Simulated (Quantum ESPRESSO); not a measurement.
## Pt: heat capacity C_V against temperature, fitted and tested on a withheld row

System: Pt, 1 Pt in the cell, space group Fm-3m. Cell as run: a = 2.805, b = 2.805, c = 2.805 Å, angles 60.0, 60.0, 60.0°, 1 atoms. From the study “Pt (Fm-3m): phonons and their coupling to the electrons”.

Method: DFT PBE, scalar-relativistic, plane waves, PseudoDojo norm-conserving pseudopotentials (Quantum ESPRESSO 7.5). Settings shared by all rows: cutoff 84 Ry, 16×16×16 k-mesh, Marzari-Vanderbilt occupations, smearing width 0.02 Ry, 4×4×4 q-mesh, acoustic sum rule “crystal”, DOS mesh 20×20×20. These are harmonic frequencies at zero temperature: anharmonic shifts and linewidths and thermal expansion are left out. Spin-orbit coupling is left out, which can matter for the heavy elements here.

Harmonic thermodynamic functions per atom, summed over the density of states scaled to three modes an atom; melting is ignored.

Results; the value marked ? is withheld:

```csv
temperature (K),heat capacity C_V (J/mol-atom/K)
0,0.00
50,11.71
100,19.88
200,23.49
300,24.28
400,?
500,24.70
600,24.78
700,24.82
800,24.85
900,24.87
1000,24.88
```

Q: Fit the rows given and predict the heat capacity C_V at temperature = 400 K.

**Law.** At high temperature the harmonic heat capacity approaches 3R as C_V = 3R (1 − Θ²/20T² + b/T⁴), a parabola in 1/T², with Θ the second-moment Debye temperature. Only rows above 0.85 × 3R are used. In symbols, C_V = c0 + c1 w + c2 w², w = 10⁴/T², with heat capacity C_V in J/mol-atom/K.

**Fit.** Least squares on 8 rows gives c0 = 24.9443, c1 = -6.1016 and c2 = 1.1366.

```csv
temperature (K),w,computed,fit,computed − fit
200,0.25,23.49,23.490,0.000
300,0.11111,24.28,24.280,0.000
500,0.04,24.70,24.702,-0.002
600,0.027778,24.78,24.776,0.004
700,0.020408,24.82,24.820,0.000
800,0.015625,24.85,24.849,0.001
900,0.012346,24.87,24.869,0.001
1000,0.01,24.88,24.883,-0.003
```

The intercept, 24.94, stands against 3R = 24.94 J/(mol K). From the linear term, Θ = √(−20 × 10⁴ c1 / c0) = 221 K.

**Prediction.** At temperature = 400 K, w = 0.0625, so the law predicts 24.567 J/mol-atom/K. The computed value is 24.57 J/mol-atom/K, within one unit of its last digit of the prediction. The row lies between fitted rows, so this is an interpolation. The miss is of the size of the rounding of the printed values.

Measured cost of this study's runs, whether or not they are used above (PBE, Pt, 1 atom, k-mesh 16×16×16, cutoff 84 Ry, q-mesh 4×4×4), on shared hosts:

| program | run | hardware | wall time |
| --- | --- | --- | --- |
| Quantum ESPRESSO's ph.x | phonons by linear response | 8 MPI ranks of Arm Neoverse V2 | 33 min |
| Quantum ESPRESSO's matdyn.x | phonon density of states, Eliashberg function | 1 thread of Arm Neoverse V2 | 24 s |

Each time is that of one step. Some steps read the files of earlier runs, which need not all be listed here.

[Host names and launcher messages were left out of these logs when they were recorded.]

[Logs are printed without paths, hosts, clocks, repeated set-up lines and the standing remarks that a program may print on its own settings, such as how far it seeks lower states.]

[Hosts, paths, dates, database ids (printed as entryN), source tags and the programs' standing remarks are cut or masked in the printed files.]
